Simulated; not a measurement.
# Charge state −1 of I_Se in CdSe (P6_3mc)

Wanted: the geometry of I_Se at charge −1 in CdSe (P6_3mc), and the states that it brings. We take a cell of 72 host atoms with 1 Se taken out and 1 I put in.

Method: plane-wave PAW DFT, r2SCAN; relaxation and single points of a defect supercell at fixed charge in a uniform background.

## (1) Set-up

The cell holds 72 atoms: 36 Cd, 35 Se and 1 I. Cell: a = 13.023 Å, b = 13.023 Å, c = 14.159 Å, α = 90.0°, β = 90.0°, γ = 120.0°. It derives from CdSe (space group P6_3mc). Nearest the centre at fractional (0.556, 0.444, 0.438): I36 at 0.00 Å, Cd29 at 2.66 Å, Cd61 at 2.66 Å, Cd37 at 2.66 Å, Cd34 at 2.66 Å, Se27 at 4.34 Å, Se31 at 4.34 Å, Se59 at 4.34 Å. The cell carries charge −1.

As a file:

```xyz
72
Lattice="13.0227 0.0000 0.0000 -6.5113 11.2780 0.0000 0.0000 0.0000 14.1593" Properties=species:S:1:pos:R:3 pbc="T T T"
Cd    0.0000    2.5062    0.0004
Cd    2.1704    1.2531    3.5402
Se    0.0000    2.5062    2.6615
Se    2.1704    1.2531    6.2014
Cd    0.0000    2.5062    7.0801
Cd    2.1704    1.2531   10.6199
Se    0.0000    2.5062    9.7412
Se    2.1704    1.2531   13.2810
Cd   -2.1704    6.2655    0.0004
Cd    0.0000    5.0124    3.5402
Se   -2.1704    6.2655    2.6615
Se    0.0000    5.0124    6.2014
Cd   -2.1704    6.2655    7.0801
Cd    0.0000    5.0124   10.6199
Se   -2.1704    6.2655    9.7412
Se    0.0000    5.0124   13.2810
Cd   -4.3409   10.0249    0.0004
Cd   -2.1704    8.7718    3.5402
Se   -4.3409   10.0249    2.6615
Se   -2.1704    8.7718    6.2014
Cd   -4.3409   10.0249    7.0801
Cd   -2.1704    8.7718   10.6199
Se   -4.3409   10.0249    9.7412
Se   -2.1704    8.7718   13.2810
Cd    4.3409    2.5062    0.0004
Cd    6.5113    1.2531    3.5402
Se    4.3409    2.5062    2.6615
Se    6.5113    1.2531    6.2014
Cd    4.3409    2.5062    7.0801
Cd    6.5113    1.2531   10.6199
Se    4.3409    2.5062    9.7412
Se    6.5113    1.2531   13.2810
Cd    2.1704    6.2655    0.0004
Cd    4.3409    5.0124    3.5402
Se    2.1704    6.2655    2.6615
I     4.3409    5.0124    6.2014
Cd    2.1704    6.2655    7.0801
Cd    4.3409    5.0124   10.6199
Se    2.1704    6.2655    9.7412
Se    4.3409    5.0124   13.2810
Cd    0.0000   10.0249    0.0004
Cd    2.1704    8.7718    3.5402
Se    0.0000   10.0249    2.6615
Se    2.1704    8.7718    6.2014
Cd    0.0000   10.0249    7.0801
Cd    2.1704    8.7718   10.6199
Se    0.0000   10.0249    9.7412
Se    2.1704    8.7718   13.2810
Cd    8.6818    2.5062    0.0004
Cd   10.8522    1.2531    3.5402
Se    8.6818    2.5062    2.6615
Se   10.8522    1.2531    6.2014
Cd    8.6818    2.5062    7.0801
Cd   10.8522    1.2531   10.6199
Se    8.6818    2.5062    9.7412
Se   10.8522    1.2531   13.2810
Cd    6.5113    6.2655    0.0004
Cd    8.6818    5.0124    3.5402
Se    6.5113    6.2655    2.6615
Se    8.6818    5.0124    6.2014
Cd    6.5113    6.2655    7.0801
Cd    8.6818    5.0124   10.6199
Se    6.5113    6.2655    9.7412
Se    8.6818    5.0124   13.2810
Cd    4.3409   10.0249    0.0004
Cd    6.5113    8.7718    3.5402
Se    4.3409   10.0249    2.6615
Se    6.5113    8.7718    6.2014
Cd    4.3409   10.0249    7.0801
Cd    6.5113    8.7718   10.6199
Se    4.3409   10.0249    9.7412
Se    6.5113    8.7718   13.2810
```

Known beforehand: the electronic dielectric constant, (8.02, 8.02, 8.09), and the static one, (11.43, 11.43, 12.09), computed on the host (DFPT, PBEsol, on the r2SCAN cell), and a cell off the functional's own equilibrium shifts the ionic part.

The cell's shortest repeat is 13.0 Å.

## (2) Relaxing the atoms, r2SCAN

Random displacements of about 0.05 Å break the site symmetry at the start, so that the relaxation can reach a distorted minimum if there is one. Forces are taken at one point at (¼, ¼, ¼). The cell holds 1 electron more than the neutral one, with a uniform background that keeps it neutral on the whole.

qm1.relax/input.yaml

```yaml
crystal:
  lattice:
    - [4.34089859, 0.0, 0.0]
    - [-2.1704493, 3.75932846, 0.0]
    - [0.0, 0.0, 7.07966368]
  atoms:
    - { symbol: Cd, position: [0.33333333, 0.66666667, 5.722e-05] }
    - { symbol: Cd, position: [0.66666667, 0.33333333, 0.50005722] }
    - { symbol: Se, position: [0.33333333, 0.66666667, 0.37594278] }
    - { symbol: Se, position: [0.66666667, 0.33333333, 0.87594278] }
  supercell: [3, 3, 2]
  defects: [{ substitution: { at: 35, symbol: I } }]
total_charge: -1
basis:
  ecutwfc: 500
  xc_grid: 2
hamiltonian:
  xc: r2scan
  pseudopotentials: { kind: paw, paw: { folder: soft_1 } }
kpoints:
  mp_grid: { grid: [1, 1, 1], shift: [0.25, 0.25, 0.25] }
scf:
  occupations: { method: fixed }
  max_iter: 100
output:
  forces: true
  charged_corrections:
    epsilon: [8.02, 8.02, 8.09]
    static_epsilon: [11.43, 11.43, 12.09]
relax:
  f_tol: 0.02
  max_steps: 80
  random_displacement: { amplitude: 0.05, seed: 5260 }
checkpoint:
  write: "../qm1.relax.run"
  compress: false
  write_wavefunctions: true
  write_every: 100000
```

The run is started by

```bash
$ dft run input.yaml --threads 6 --pin off --max-ram 37683MiB --backend cuda --events-out ev --progress --plain --runs-dir out
```

Numbers of over 12 decimals in the logs are rounded to 6 here.

Log:

```text
[... repeated set-up lines and file paths are left out, and long positions are rounded to six places ...]
Engine: dft, x86_64-unknown-linux-gnu
Pseudopotentials: kind: paw
Pseudopotential: Cd, paw, valence charge 20, recommended cutoff 500 eV (meta_gga), soft_1/Cd.paw
Pseudopotential: Se, paw, valence charge 16, recommended cutoff 500 eV (meta_gga), soft_1/Se.paw
Pseudopotential: I, paw, valence charge 17, recommended cutoff 500 eV (meta_gga), soft_1/I.paw
Functional definition: r2SCAN
  parameter k0 = 0.174
  parameter k1 = 0.065
  parameter a1 = 4.9479
  exchange = r2scan_x(k0 = k0, k1 = k1, a1 = a1)
  correlation = r2scan_c
device memory: the entry about to start is reckoned to put 11.1 GiB on a device that reports 74.3 GiB free
GPU FFT provider: cuFFT
GPU libraries: cuBLAS 13.8.2, cuFFT 12.4.0, cuSOLVER 12.3.4
Crystal: 72 atoms, lattice volume = 2079.577 Å³
Basis set: ecut = 500 eV, 52785 PW (Γ), exchange–correlation on 192×192×216 points (8 copies of the dense FFT grid, shifted against one another)
Bands: 779, of which v1, the nominal top of the filled ones, is band 649 counted from 1 (648 counted from 0)
Symmetry: 1 space group operations
k-points: 1
Non-local potential: Cd, projectors of the file, l = 0: 3, l = 1: 2, l = 2: 2, l = 3: 1
Non-local potential: Se, projectors of the file, l = 0: 2, l = 1: 2, l = 2: 3, l = 3: 1
Non-local potential: I, projectors of the file, l = 0: 2, l = 1: 2, l = 2: 2, l = 3: 1
PAW form: soft (Blöchl's): semilocal exchange-correlation on the pseudo side does not see the compensation charge
PAW frozen core: Cd, regenerated for the run's functional (the file was generated under x = pbe(κ = 0.804, μ = 0.219515), c = pbe(β = 0.066725))
PAW frozen core: Se, regenerated for the run's functional (the file was generated under x = pbe(κ = 0.804, μ = 0.219515), c = pbe(β = 0.066725))
PAW frozen core: I, regenerated for the run's functional (the file was generated under x = pbe(κ = 0.804, μ = 0.219515), c = pbe(β = 0.066725))
PAW one-centre angular grid: Cd, 590 points (default); XC on 160 Gauss nodes
PAW one-centre angular grid: Se, 590 points (default); XC on 160 Gauss nodes
PAW one-centre angular grid: I, 590 points (default); XC on 160 Gauss nodes
Initial density: superposition of atomic densities (chi_scale 0.1, normalization cell, long waves kept (reshape's long-wave potential 0.08 eV rms))
Initial wavefunctions: pseudopotential atomic-orbital guess
GPU buffer pool allocated for 995328 grid points (all kernels)
GPU transforms: local potential and band sums: pruned to the plane-wave sphere, on 96×96×108
Functional: x = r2scan, c = r2scan; τ floored in thin density (d = 2e-4 eV/Å³)
SCF iter   1: F=—  HF=-496979.213632 eV  |F-HF|=—  |Δ(HF+E_count)|=         —  Δρ=5.05e-2  dr2=5.51e1  dr2_τ=1.05e-1  ethr=3.10e-3  ⟨swp⟩=5.0  Hψ=2136  notcnv=0  defer=125
preconditioner: auto → Resta (q_TF=auto, 2.522 Å⁻¹)  ε∞=3.5  [insulator: Δε(μ)=0.529 eV  Ē_g=13.133 eV  n_scr=562 (ndim 8)  ℏωp=20.8 eV  f_vac=0.171  ε∞_Penn≈3.5]
SCF iter   2: F=—  HF=-496964.412023 eV  |F-HF|=—  |Δ(HF+E_count)|=    1.48e1  Δρ=2.04e-2  dr2=6.72e0  dr2_τ=4.63e-1  ethr=3.10e-3  ⟨swp⟩=3.0  Hψ=1204  notcnv=0  defer=127
SCF iter   3: F=—  HF=-496963.291891 eV  |F-HF|=—  |Δ(HF+E_count)|=    1.12e0  Δρ=8.14e-3  dr2=9.34e-1  dr2_τ=9.30e-3  ethr=5.17e-4  ⟨swp⟩=4.0  Hψ=1103  notcnv=0  defer=128
SCF iter   4: F=—  HF=-496963.269706 eV  |F-HF|=—  |Δ(HF+E_count)|=   2.22e-2  Δρ=1.42e-3  dr2=7.17e-2  dr2_τ=1.24e-3  ethr=7.20e-5  ⟨swp⟩=3.0  Hψ=1378  notcnv=0  defer=128
SCF iter   5: F=—  HF=-496963.259863 eV  |F-HF|=—  |Δ(HF+E_count)|=   9.84e-3  Δρ=6.88e-4  dr2=1.22e-2  dr2_τ=4.90e-4  ethr=5.52e-6  ⟨swp⟩=3.0  Hψ=1164  notcnv=0  defer=128
SCF iter   6: F=—  HF=-496963.273041 eV  |F-HF|=—  |Δ(HF+E_count)|=   1.32e-2  Δρ=2.14e-4  dr2=1.25e-3  dr2_τ=2.92e-5  ethr=9.43e-7  ⟨swp⟩=3.0  Hψ=983  notcnv=0  defer=128
SCF iter   7: F=—  HF=-496963.281427 eV  |F-HF|=—  |Δ(HF+E_count)|=   8.39e-3  Δρ=4.88e-5  dr2=7.85e-5  dr2_τ=1.08e-6  ethr=9.63e-8  ⟨swp⟩=2.0  Hψ=1284  notcnv=0  defer=128
SCF iter   8: F=—  HF=-496963.281457 eV  |F-HF|=—  |Δ(HF+E_count)|=   2.99e-5  Δρ=2.09e-5  dr2=1.67e-5  dr2_τ=2.85e-7  ethr=7.70e-10  ⟨swp⟩=6.0  Hψ=2840  notcnv=0
SCF iter   9: F=-496963.281456 eV  HF=-496963.281457 eV  |F-HF|=7.12e-7  |Δ(HF+E_count)|=   1.62e-7  Δρ=6.22e-6  dr2=1.63e-6  dr2_τ=4.50e-8  ethr=7.70e-10  ⟨swp⟩=5.0  Hψ=2124  notcnv=0
SCF 1 converged in 9 iterations: F = -496963.281456 eV  dr2 = 1.63e-6
  greatest PAW one-centre occupation: 1.002 electrons in one spin orbital (limit 2), on the Cd atom at site 33 (counted from 0), in its partial waves of l = 0
relax step   1: F+E_penalty+E_count = -496963.28145603 eV  Δ(F+E_penalty+E_count) = +0.000e0 eV  max|allowed force component| = 2.249e0 eV/Å  Δτ_max = 0.0000 Å  (9 SCF iters, dr2 threshold 1.00e-5 eV, accepted)
[... the SCF cycles and remarks between the steps are left out from here to the last step ...]
relax step   2: F+E_penalty+E_count = -496964.76841079 eV  Δ(F+E_penalty+E_count) = -1.487e0 eV  max|allowed force component| = 6.445e-1 eV/Å  Δτ_max = 0.1950 Å  (6 SCF iters, dr2 threshold 1.00e-4 eV, accepted)
relax step   3: F+E_penalty+E_count = -496965.09401289 eV  Δ(F+E_penalty+E_count) = -3.256e-1 eV  max|allowed force component| = 4.453e-2 eV/Å  Δτ_max = 0.2000 Å  (7 SCF iters, dr2 threshold 2.60e-5 eV, accepted)
relax step   4: F+E_penalty+E_count = -496965.09786869 eV  Δ(F+E_penalty+E_count) = -3.856e-3 eV  max|allowed force component| = 3.950e-2 eV/Å  Δτ_max = 0.0294 Å  (8 SCF iters, accepted)
SCF iter   1: F=—  HF=-496964.980202 eV  |F-HF|=—  |Δ(HF+E_count)|=         —  Δρ=7.03e-4  dr2=1.22e-2  dr2_τ=1.64e-1  ethr=7.96e-6  ⟨swp⟩=6.0  Hψ=1825  notcnv=0  defer=128
SCF iter   2: F=—  HF=-496965.069907 eV  |F-HF|=—  |Δ(HF+E_count)|=   8.97e-2  Δρ=2.67e-4  dr2=6.86e-4  dr2_τ=1.57e-4  ethr=9.41e-7  ⟨swp⟩=3.0  Hψ=1519  notcnv=0  defer=128
SCF iter   3: F=—  HF=-496965.069927 eV  |F-HF|=—  |Δ(HF+E_count)|=   2.02e-5  Δρ=1.35e-4  dr2=1.89e-4  dr2_τ=2.48e-5  ethr=5.29e-8  ⟨swp⟩=2.0  Hψ=1303  notcnv=0  defer=128
SCF iter   4: F=—  HF=-496965.099047 eV  |F-HF|=—  |Δ(HF+E_count)|=   2.91e-2  Δρ=3.53e-5  dr2=3.25e-5  dr2_τ=8.23e-7  ethr=1.45e-8  ⟨swp⟩=2.0  Hψ=1303  notcnv=0  defer=128
SCF iter   5: F=—  HF=-496965.099055 eV  |F-HF|=—  |Δ(HF+E_count)|=   7.50e-6  Δρ=1.22e-5  dr2=4.38e-6  dr2_τ=4.29e-8  ethr=2.50e-9  ⟨swp⟩=3.0  Hψ=1303  notcnv=0  defer=128
SCF iter   6: F=—  HF=-496965.099054 eV  |F-HF|=—  |Δ(HF+E_count)|=   4.53e-7  Δρ=5.93e-6  dr2=8.56e-7  dr2_τ=7.52e-9  ethr=3.37e-10  ⟨swp⟩=2.0  Hψ=1302  notcnv=0  defer=128
SCF iter   7: F=-496965.099054 eV  HF=-496965.099054 eV  |F-HF|=3.74e-8  |Δ(HF+E_count)|=   9.13e-8  Δρ=1.56e-6  dr2=7.73e-8  dr2_τ=1.65e-9  ethr=7.70e-12  ⟨swp⟩=3.0  Hψ=2766  notcnv=0
SCF 5 converged in 7 iterations: F = -496965.099054 eV  dr2 = 7.73e-8
relax step   5: F+E_penalty+E_count = -496965.09905414 eV  Δ(F+E_penalty+E_count) = -1.185e-3 eV  max|allowed force component| = 1.541e-2 eV/Å  Δτ_max = 0.0174 Å  (7 SCF iters, accepted)
NSCF: frozen V_eff on 1 k-points
the band table was solved once a step of the walk had ended and its energy, with any forces and stress, was formed, with the checks that follow a solve (3141 applications of the Hamiltonian). They found nothing against the state; [...]
iter 1 solved again at ethr=5.96e-12 eV; its pass at ethr=3.10e-3 eV (dr2=7.74e-8 eV) is discarded
SCF iter   1: F=—  HF=-496965.099054 eV  |F-HF|=—  |Δ(HF+E_count)|=         —  Δρ=1.56e-6  dr2=7.73e-8  dr2_τ=1.66e-9  ethr=5.96e-12  ⟨swp⟩=2.0  Hψ=2810  notcnv=0
SCF iter   2: F=-496965.099054 eV  HF=-496965.099054 eV  |F-HF|=2.91e-9  |Δ(HF+E_count)|=   5.47e-9  Δρ=8.40e-7  dr2=1.66e-8  dr2_τ=4.23e-10  ethr=5.95e-12  ⟨swp⟩=3.0  Hψ=2077  notcnv=0
SCF 6 converged in 2 iterations: F = -496965.099054 eV  dr2 = 1.66e-8
NSCF: frozen V_eff on 1 k-points
the band table was solved once a step of the walk had ended and its energy, with any forces and stress, was formed, with the checks that follow a solve (2422 applications of the Hamiltonian). They found nothing against the state; [...]
SCF converged after 2 iterations
Free energy (F): -496965.099054 eV
Harris-Foulkes:  -496965.099054 eV  (|F-HF|=2.91e-9)
Internal energy: -496965.099054 eV  (E = F + TS)
E sigma→0 (E₀):  -496965.099054 eV
Fermi energy:    8.991004 eV
--- Per-component energies (eV) ---
  E_band       = -33918.794202
  E_kinetic    = 19923.719671
  E_local      = -240826.198981  (includes V_loc(G=0)·N_el)
  E_nonlocal   = -7905.099787
  E_hartree    = 116861.940028
  E_xc         = -8289.119299
  E_vxc        = -11333.885793  (∫ρ·V_xc dr)
  E_paw        = -228157.513930  (= ΣΔE_a)
  E_vpaw       = -28213.864713  (= ΣTr[D̂ρ^β])
  E_aug_tail   = -0.000451  (compensation charges beyond the density's cutoff)
  E_vtau       = 712.655432  (kinetic-family band-sum trace: ∫τ·v_τ [+ j·A + Jᵃ·Aᵃ] dr)
  E_ewald      = -148490.801264
  E_core_change = -82.025040  (= ΣΔE_core)
  E_smearing   = -0.000000  (= −TS)
  E_closure    = 0.000000  (closes the sum)
  E_deformation_potential = -12.607234  (in the stress; not in F)
  Σ components = -496965.099054   (vs F -496965.099054, Δ=0.00e0)
--- Forces (eV/Å), atoms counted from 1 ---
  atom   1  Cd     0.00080298     0.00008423     0.00495510
  atom   2  Cd     0.00412553    -0.00101228     0.00658535
  [... 24 atoms left out ...]
  atom  27  Se    -0.00329936     0.00032354    -0.00364182
  [... 1 atom left out ...]
  atom  29  Cd     0.00268664    -0.00859399    -0.00575003
  [... 1 atom left out ...]
  atom  31  Se    -0.00090134     0.00503240     0.00400345
  [... 2 atoms left out ...]
  atom  34  Cd     0.00443681     0.00202244     0.00584854
  [... 1 atom left out ...]
  atom  36  I      0.00662865     0.00644440    -0.00624803
  atom  37  Cd    -0.00127954     0.01093724    -0.00606005
  [... 1 atom left out ...]
  atom  39  Se     0.00255132    -0.00320622     0.00565989
  [... 19 atoms left out ...]
  atom  59  Se    -0.00374399    -0.00246430    -0.00498807
  [... 1 atom left out ...]
  atom  61  Cd    -0.00102919     0.00428578    -0.00765766
  [... 1 atom left out ...]
  atom  63  Se    -0.00553430    -0.00374923     0.00503028
  [... 9 atoms left out ...]
  max |Σ_I F_I| component: 4.98e-3 eV/Å
--- Charged-cell corrections in eV (Makov–Payne, q = -1.000 e, ε = [11.430, 11.430, 12.090]) ---
  F (periodic)     = -496965.099054  (uncorrected; the corrections below are reported, never added to it)
  E_corr1          = +0.137775  (monopole, q²α_M/2ε̄L, of the cell on which ε is isotropic)
  F Makov-Payne    = -496964.961279  (F + E_corr1; no measured alignment; for a localised charge, not one spread in a band: unchecked)
  no potential alignment in this run, which stands beside a crystal: run the host's input off dft write-host-input, and read the two finished runs by dft place-levels (neither reads a slab, a wire or a sheet, whose cell leaves a vacuum)
--- Band table (eV) ---
  k-point 0: bands = ["-97.8876", "-97.8853", "-97.8846", "-97.8726", [... 771 left out ...] "15.0686", "15.0864", "15.0993", "15.1898"]
--- Relaxed structure (5 steps of the walk, 5 accepted, 0 SCFs on fresh bases) ---
  F+E_penalty+E_count = -496965.09905414 eV   max|allowed force component| = 1.541e-2 eV/Å
  atoms:
    - { symbol: Cd, position: [0.109419, 0.221704, -0.000547] }
    - { symbol: Cd, position: [0.219981, 0.109438, 0.247849] }
    [... 24 atoms left out ...]
    - { symbol: Se, position: [0.441804, 0.217144, 0.186152] }
    [... 1 atom left out ...]
    - { symbol: Cd, position: [0.429833, 0.194392, 0.508571] }
    [... 1 atom left out ...]
    - { symbol: Se, position: [0.442963, 0.220081, 0.692067] }
    [... 2 atoms left out ...]
    - { symbol: Cd, position: [0.555887, 0.443672, 0.221537] }
    [... 1 atom left out ...]
    - { symbol: I, position: [0.555261, 0.444230, 0.436670] }
    - { symbol: Cd, position: [0.428813, 0.569574, 0.508144] }
    [... 1 atom left out ...]
    - { symbol: Se, position: [0.443079, 0.555172, 0.691432] }
    [... 19 atoms left out ...]
    - { symbol: Se, position: [0.782257, 0.557575, 0.185573] }
    [... 1 atom left out ...]
    - { symbol: Cd, position: [0.807166, 0.570113, 0.508943] }
    [... 1 atom left out ...]
    - { symbol: Se, position: [0.778071, 0.555165, 0.691981] }
    [... 9 atoms left out ...]
```

Run time: 24 s. Hardware: 1 × NVIDIA H100 80GB HBM3 with 6 threads of AMD EPYC 7R13 (Zen 3), shared host; peak memory 4.1 GiB.

Relaxation path:

```csv
step,energy less that of the first step (eV),largest force component (eV/Å)
1,0.0000,2.2490
2,-1.4870,0.6445
3,-1.8126,0.0445
4,-1.8164,0.0395
5,-1.8176,0.0154
```

The atoms that moved most (Å, from the sites as typed, ahead of the random displacement, the mean shift of all atoms taken out):

```csv
atom,dx,dy,dz,length
Cd34,0.013,-0.003,-0.400,0.400
Cd61,0.291,0.170,0.130,0.361
Cd37,-0.292,0.163,0.118,0.355
Cd29,-0.006,-0.308,0.124,0.333
Se31,-0.002,-0.019,0.061,0.064
Se59,0.048,0.028,-0.031,0.064
Se63,0.010,0.001,0.060,0.061
Se27,0.002,-0.052,-0.022,0.057
```

The largest force component ends at 0.0154 eV/Å, within the tolerance of 0.02 eV/Å. The energy fell by 1.82 eV, counted from the randomly displaced start.

Neighbours of I36 at the end:

```csv
atom,distance (Å)
Cd29,2.996
Cd37,3.015
Cd61,3.020
Cd34,3.046
Se68,4.362
Se28,4.363
Se4,4.365
Se35,4.367
Se44,4.367
Se60,4.368
Se12,4.372
Se27,4.375
Se59,4.381
Se39,4.398
Se63,4.403
Se31,4.412
```

[end of part 1 of 2]

[Logs are printed without paths, hosts, clocks, repeated set-up lines and the standing remarks that a program may print on its own settings, such as how far it seeks lower states.]

[Hosts, paths, dates, database ids (printed as entryN), source tags and the programs' standing remarks are cut or masked in the printed files.]

[A defect's name tells the site on which it was built; relaxed atoms can leave that site.]

[For some hosts the program warned that the k-mesh of the response run may be too coarse for force constants and the static dielectric constant; such warnings are not shown here.]
